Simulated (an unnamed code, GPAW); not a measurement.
# PtSeS (model structure): what the settings do to the optical spectrum, part 2 of 2

How far do the settings move the optical read-outs of PtSeS (model structure)? The cell was made here by substitution or stacking, whether or not such a phase is known. The cell is first relaxed with the unnamed code.

GPAW 26.7.0; DFT, LDA, plane-wave PAW (GPAW data sets), scalar-relativistic, RPA, optical limit.

So far. Step 3 (Ground state): There is a gap, 1.62 eV on this mesh (points off the mesh can give less), so no carriers' term is needed. Step 6 (Fewer bands): The static polarisability goes from 6.29 to 5.95 Å.

### Step 8. Broadening, 0.5 eV

Only the lines' width or shape changes, not the transitions.

This step: DFT, LDA, plane-wave PAW (GPAW data sets), scalar-relativistic, RPA, optical limit (GPAW 26.7.0).

Input file df.py:

```python
from gpaw.response.df import DielectricFunction

df = DielectricFunction('full.gpw', frequencies={'type': 'nonlinear', 'domega0': 0.03, 'omega2': 8},
                        ecut=50,
                        eta=0.5,
                        nbands=27,
                        truncation='2D',
                        txt='df.txt')
for direction in ['x']:
    df.get_polarizability(xc='RPA', direction=direction, filename=f'df_{direction}.csv')
```

Command:

```
$ OMP_NUM_THREADS=1 python df.py
```

Numbers of over 12 decimals in the logs are rounded to 6 here.

The log of the run:

```text
Using integrator: PointIntegrator
NonLinearFrequencyDescriptor(from 0.000 to 65.973 eV, 499 points)
Nonperiodic BCs:  [False False  True]
Using integrator: PointIntegrator
NonLinearFrequencyDescriptor(from 0.000 to 65.973 eV, 499 points)
Nonperiodic BCs:  [False False  True]

Calculating chi0 body with:
    Ground state adapter containing:
    Number of spins: 1
    Number of kpoints: 324
    Number of irreducible kpoints: 91
    Number of completely occupied states: 14
    Number of partially occupied states: 14

    Linear response parametrization:
    q_c: [0.0, 0.0, 0.0]
[...]
Calculating chi0 optical extensions with:
    Ground state adapter containing:
    Number of spins: 1
    Number of kpoints: 324
    Number of irreducible kpoints: 91
    Number of completely occupied states: 14
    Number of partially occupied states: 14

    Linear response parametrization:
    Number of frequency points: 499
    Planewave cutoff: 50.0
    Number of bands: 27
    Number of planewaves: 153
    Broadening (eta): 0.5
Integrating chi0 head and wings.

Symmetries of q_c:
    Direct symmetries (Uq -> q): 2
    Indirect symmetries (TUq -> q): 2
In total 4 allowed symmetries.

91 groups of equivalent kpoints. 71.913580% reduction.

Integral kind: spectral function wings
```

Read-outs, printed or worked out from the files:

| Item | Value |
| --- | --- |
| static polarisability along x | 6.059 Å |
| strongest absorbance peak | 3.122 eV |
| peak absorbance | 9.001 % |

The absorbance of the free sheet has structure finer than the step of the table below, so its rows give means over 0.2 eV, whole bins alone (the curve runs from 0 to 5.61 eV). Peaks (eV: height): base run 1.84: 13.6, 2.24: 14.3, 3.06: 13.6, 3.38: 11.7, 3.94: 11.2, 4.52: 9.22, 5.47: 7.78; broadening, 0.5 eV 3.14: 9.00.

The runs together. Absorbance of the free sheet against photon energy; means over each step:

```tsv
photon energy (eV)	base run (%)	broadening, 0.5 eV (%)
0.2	0.00283	0.0252
0.4	0.0113	0.0991
0.6	0.0278	0.238
0.8	0.0579	0.472
1.0	0.115	0.859
1.2	0.242	1.50
1.4	0.677	2.52
1.6	4.26	3.98
1.8	11.0	5.64
2.0	11.4	7.03
2.2	13.6	7.90
2.4	9.99	8.28
2.6	7.65	8.47
2.8	10.3	8.72
3.0	12.6	8.95
3.2	9.95	8.98
3.4	10.2	8.83
3.6	7.92	8.66
3.8	9.57	8.51
4.0	10.1	8.30
4.2	7.06	8.00
4.4	7.19	7.71
4.6	8.13	7.45
4.8	4.89	7.22
5.0	6.12	7.13
5.2	5.98	7.20
5.4	7.34	7.38
```

The static polarisability goes from 6.29 to 6.06 Å.

### Step 9. Local-field cutoff, 20 eV

The size of the dielectric matrix is changed.

Input file df.py:

```python
from gpaw.response.df import DielectricFunction

df = DielectricFunction('full.gpw', frequencies={'type': 'nonlinear', 'domega0': 0.03, 'omega2': 8},
                        ecut=20,
                        eta=0.05,
                        nbands=27,
                        truncation='2D',
                        txt='df.txt')
for direction in ['z']:
    df.get_polarizability(xc='RPA', direction=direction, filename=f'df_{direction}.csv')
```

Command:

```
$ OMP_NUM_THREADS=1 python df.py
```

The log of the run:

```text
Using integrator: PointIntegrator
NonLinearFrequencyDescriptor(from 0.000 to 65.973 eV, 499 points)
Nonperiodic BCs:  [False False  True]
Using integrator: PointIntegrator
NonLinearFrequencyDescriptor(from 0.000 to 65.973 eV, 499 points)
Nonperiodic BCs:  [False False  True]

Calculating chi0 body with:
    Ground state adapter containing:
    Number of spins: 1
    Number of kpoints: 324
    Number of irreducible kpoints: 91
    Number of completely occupied states: 14
    Number of partially occupied states: 14

    Linear response parametrization:
    q_c: [0.0, 0.0, 0.0]
[...]
Calculating chi0 optical extensions with:
    Ground state adapter containing:
    Number of spins: 1
    Number of kpoints: 324
    Number of irreducible kpoints: 91
    Number of completely occupied states: 14
    Number of partially occupied states: 14

    Linear response parametrization:
    Number of frequency points: 499
    Planewave cutoff: 20.0
    Number of bands: 27
    Number of planewaves: 55
    Broadening (eta): 0.05
Integrating chi0 head and wings.

Symmetries of q_c:
    Direct symmetries (Uq -> q): 2
    Indirect symmetries (TUq -> q): 2
In total 4 allowed symmetries.

91 groups of equivalent kpoints. 71.913580% reduction.

Integral kind: spectral function wings
```

The local-field cutoff is low, so local fields may not be converged.

The Im polarisability per area has structure finer than the step of the table below, so its rows give means over 0.2 eV, whole bins alone (the curve runs from 0 to 5.61 eV). Peaks (eV: height): base run 2.51: 0.100, 2.74: 0.0695, 3.30: 0.0492, 4.38: 0.0744, 4.52: 0.0725; local-field cutoff, 20 eV 2.51: 0.0999, 2.74: 0.0674, 3.26: 0.0476, 4.38: 0.0765, 4.52: 0.0741.

The runs together. Table of Im polarisability per area by photon energy; means over each step:

```tsv
photon energy (eV)	base run (Å)	local-field cutoff, 20 eV (Å)
0.2	1.2e-4	1.2e-4
0.4	2.5e-4	2.5e-4
0.6	4.0e-4	4.1e-4
0.8	5.9e-4	5.9e-4
1.0	8.4e-4	8.5e-4
1.2	0.00124	0.00126
1.4	0.00213	0.00220
1.6	0.00701	0.00760
1.8	0.0190	0.0195
2.0	0.0335	0.0343
2.2	0.0486	0.0495
2.4	0.0794	0.0813
2.6	0.0718	0.0708
2.8	0.0596	0.0573
3.0	0.0395	0.0387
3.2	0.0404	0.0395
3.4	0.0387	0.0372
3.6	0.0332	0.0341
3.8	0.0498	0.0509
4.0	0.0627	0.0613
4.2	0.0671	0.0670
4.4	0.0666	0.0680
4.6	0.0600	0.0603
4.8	0.0311	0.0307
5.0	0.0184	0.0179
5.2	0.0131	0.0132
5.4	0.0134	0.0135
```

### Step 10. Coarser mesh, 12×12×1

A change of the response mesh tests the sum over the zone.

This step: DFT, LDA, plane-wave PAW (GPAW data sets), scalar-relativistic, bands at fixed density (GPAW 26.7.0).

Input file nscf.py:

```python
from ase.dft.bandgap import bandgap
from gpaw import GPAW, FermiDirac

calc = GPAW('gs.gpw').fixed_density(kpts={'size': (12, 12, 1), 'gamma': True}, nbands=33, convergence={'bands': 27},
                                    occupations=FermiDirac(0.001), txt='nscf.txt')
print('gap (eV)', bandgap(calc, output=None)[0])
print('direct gap (eV)', bandgap(calc, direct=True, output=None)[0])
calc.write('full.gpw', mode='all')
```

Command:

```
$ OMP_NUM_THREADS=1 python nscf.py
```

The log of the run:

```text
Diagonalizing LCAO Hamiltonian
Converting LCAO to pw mode
convergence criteria:
- Maximum integral of absolute [eigenst]ate change: 4e-08 eV^2 / valence electron
maximum number of iterations: 150

SCF iterations
|iter     |      energy | eigst |  dens |
|iter:   1||             | +2.51 |       |
|iter:   2||             | +0.97 |       |
|iter:   3||             | -0.38 |       |
[...]
|iter:   9||             | -6.65 |       |
|iter:  10||             | -7.31 |       |
|iter:  11||             | -7.80c|       |
SCF steps: 11
  __  _  _
 | _ |_)|_||  |
 |__||  | ||/\| - 26.7.0

Versions:
  Python: 3.12.14
  ASE:    3.29.0
  Numpy:  2.5.5
  Scipy:  1.18.1
  Libxc:  7.0.0

Input parameters:
  mode=PW(ecut=450.000000),
  convergence={'bands': 27},
  gpts=array([18, 18, 96]),
  kpts=MonkhorstPack(size=(12, 12, 1), gamma=True),
  maxiter=150,
  nbands=33,
  occupations=Occupations(name='fermi-dirac', width=0.001, fixmagmom=False),
  parallel={},
  xc=XC(name='LDA')

--- standard output ---
gap (eV) 1.514178
direct gap (eV) 1.691899
```

Numbers from this step:

| Property | Result |
| --- | --- |
| gap on the k-mesh | 1.514 eV |
| direct gap on the mesh | 1.692 eV |

Against step 4 (now k-mesh 12×12×1), the direct gap on the mesh goes from 1.61 eV to 1.69 eV.

### Step 11. Dielectric function on the coarser mesh, 12×12×1

The spectrum is a sum over the zone, so the mesh is the first thing to converge.

This step: DFT, LDA, plane-wave PAW (GPAW data sets), scalar-relativistic, RPA, optical limit (GPAW 26.7.0).

Input file df.py:

```python
from gpaw.response.df import DielectricFunction

df = DielectricFunction('full.gpw', frequencies={'type': 'nonlinear', 'domega0': 0.03, 'omega2': 8},
                        ecut=50,
                        eta=0.05,
                        nbands=27,
                        truncation='2D',
                        txt='df.txt')
for direction in ['x']:
    df.get_polarizability(xc='RPA', direction=direction, filename=f'df_{direction}.csv')
```

Command:

```
$ OMP_NUM_THREADS=1 python df.py
```

The log of the run:

```text
Using integrator: PointIntegrator
NonLinearFrequencyDescriptor(from 0.000 to 65.973 eV, 499 points)
Nonperiodic BCs:  [False False  True]
Using integrator: PointIntegrator
NonLinearFrequencyDescriptor(from 0.000 to 65.973 eV, 499 points)
Nonperiodic BCs:  [False False  True]

Calculating chi0 body with:
    Ground state adapter containing:
    Number of spins: 1
    Number of kpoints: 144
    Number of irreducible kpoints: 43
    Number of completely occupied states: 14
    Number of partially occupied states: 14

    Linear response parametrization:
    q_c: [0.0, 0.0, 0.0]
[...]
Calculating chi0 optical extensions with:
    Ground state adapter containing:
    Number of spins: 1
    Number of kpoints: 144
    Number of irreducible kpoints: 43
    Number of completely occupied states: 14
    Number of partially occupied states: 14

    Linear response parametrization:
    Number of frequency points: 499
    Planewave cutoff: 50.0
    Number of bands: 27
    Number of planewaves: 153
    Broadening (eta): 0.05
Integrating chi0 head and wings.

Symmetries of q_c:
    Direct symmetries (Uq -> q): 2
    Indirect symmetries (TUq -> q): 2
In total 4 allowed symmetries.

43 groups of equivalent kpoints. 70.138889% reduction.

Integral kind: spectral function wings
```

This step gave:

- static polarisability along x: 6.258 Å

The sum runs over mesh points 0.17 Å⁻¹ apart with no interpolation, so peaks are partly noise of the mesh and static values carry its error.

The absorbance of the free sheet has structure finer than the step of the table below, so its rows give means over 0.1 eV, whole bins alone (the curve runs from 0 to 5.61 eV). Peaks (eV: height): base run 1.84: 13.6, 2.24: 14.3, 3.06: 13.6, 3.38: 11.7, 3.94: 11.2, 4.52: 9.22, 5.47: 7.78; dielectric function on the coarser mesh, 12×12×1 1.95: 18.2, 2.17: 15.1, 2.47: 9.43, 2.94: 14.6, 3.38: 13.0, 3.98: 16.0, 4.61: 8.99.

The runs together. The absorbance of the free sheet by photon energy; means over each step:

```tsv
photon energy (eV)	base run (%)	dielectric function on the coarser mesh, 12×12×1 (%)
0.1	7.0e-4	6.8e-4
0.2	0.00267	0.00261
0.3	0.00605	0.00591
0.4	0.0110	0.0108
0.5	0.0180	0.0175
0.6	0.0273	0.0266
0.7	0.0400	0.0389
0.8	0.0571	0.0553
0.9	0.0804	0.0774
1.0	0.113	0.108
1.1	0.161	0.152
1.2	0.235	0.219
1.3	0.361	0.328
1.4	0.617	0.531
1.5	1.40	1.02
1.6	4.04	3.04
1.7	8.09	7.52
1.8	11.2	8.57
1.9	11.8	14.5
2.0	11.0	16.0
2.1	13.0	12.8
2.2	13.8	13.0
2.3	12.9	9.29
2.4	9.56	7.50
2.5	8.05	8.60
2.6	7.11	6.46
2.7	9.60	9.41
2.8	10.2	13.7
2.9	10.9	13.5
3.0	12.8	11.8
3.1	12.3	7.98
3.2	9.16	9.39
3.3	10.7	10.8
3.4	10.6	11.5
3.5	7.65	9.51
3.6	7.89	9.02
3.7	8.90	5.91
3.8	9.43	6.30
3.9	10.6	11.6
4.0	10.3	14.0
4.1	8.18	7.71
4.2	6.90	4.85
4.3	6.65	6.78
4.4	6.87	8.08
4.5	8.74	7.43
4.6	8.41	8.39
4.7	5.93	6.41
4.8	4.68	5.28
4.9	5.12	5.15
5.0	6.18	4.81
5.1	6.74	6.11
5.2	5.70	8.11
5.3	6.32	6.60
5.4	7.53	5.98
5.5	7.19	7.02
```

The static polarisability goes from 6.29 to 6.26 Å.

### Step 12. The ladder

Missteps, static runs and runs along another axis are left out of this table.

The runs compared:

```tsv
no.	run	static polarisability along x (Å)
1	dielectric function, RPA	6.291
2	fewer bands	5.948
3	broadening, 0.5 eV	6.059
4	dielectric function on the coarser mesh, 12×12×1	6.258
```

### Step 13. Outcome

| Property | Result |
| --- | --- |
| static polarisability along x | 6.29 Å |

What this shows: The static polarisability, missteps apart, moves most in “fewer bands” (-5 %) and “broadening, 0.5 eV” (-4 %). It changes by under 1 % in “dielectric function on the coarser mesh, 12×12×1”. On the mesh the gap is 1.50 eV and the least direct gap 1.61 eV, so on this mesh the band edges lie at different points. Across the runs of step 12 the static polarisability along x runs from 5.95 Å (fewer bands) to 6.29 Å (dielectric function, RPA). Excitons and phonon-assisted transitions are missing; LDA gaps are as a rule too small, which pulls the onset down and the polarisability up. Spin-orbit coupling is left out although heavy atoms are present. The curves end at 6 eV, about where the summed bands run out. GPAW gives the polarisability directly, with the Coulomb interaction cut off across the sheet. In this version of GPAW the matrix elements of the optical limit are incomplete, which can lower ε − 1 by up to a tenth where first-row anions or d states rule, and shift it by more in d metals. In the base run the sum runs over mesh points 0.11 Å⁻¹ apart with no interpolation, so peaks are partly noise of the mesh and static values carry its error. Besides steps told in other documents, this task had 1 run with a known fault of program or setting; those not told in a step above aren't shown.

[Machine, clock and banner lines and Python warnings are left out of the logs.]

[Logs are printed without paths, hosts, clocks, repeated set-up lines and the standing remarks that a program may print on its own settings, such as how far it seeks lower states.]

[Hosts, paths, dates, database ids (printed as entryN), source tags and the programs' standing remarks are cut or masked in the printed files.]
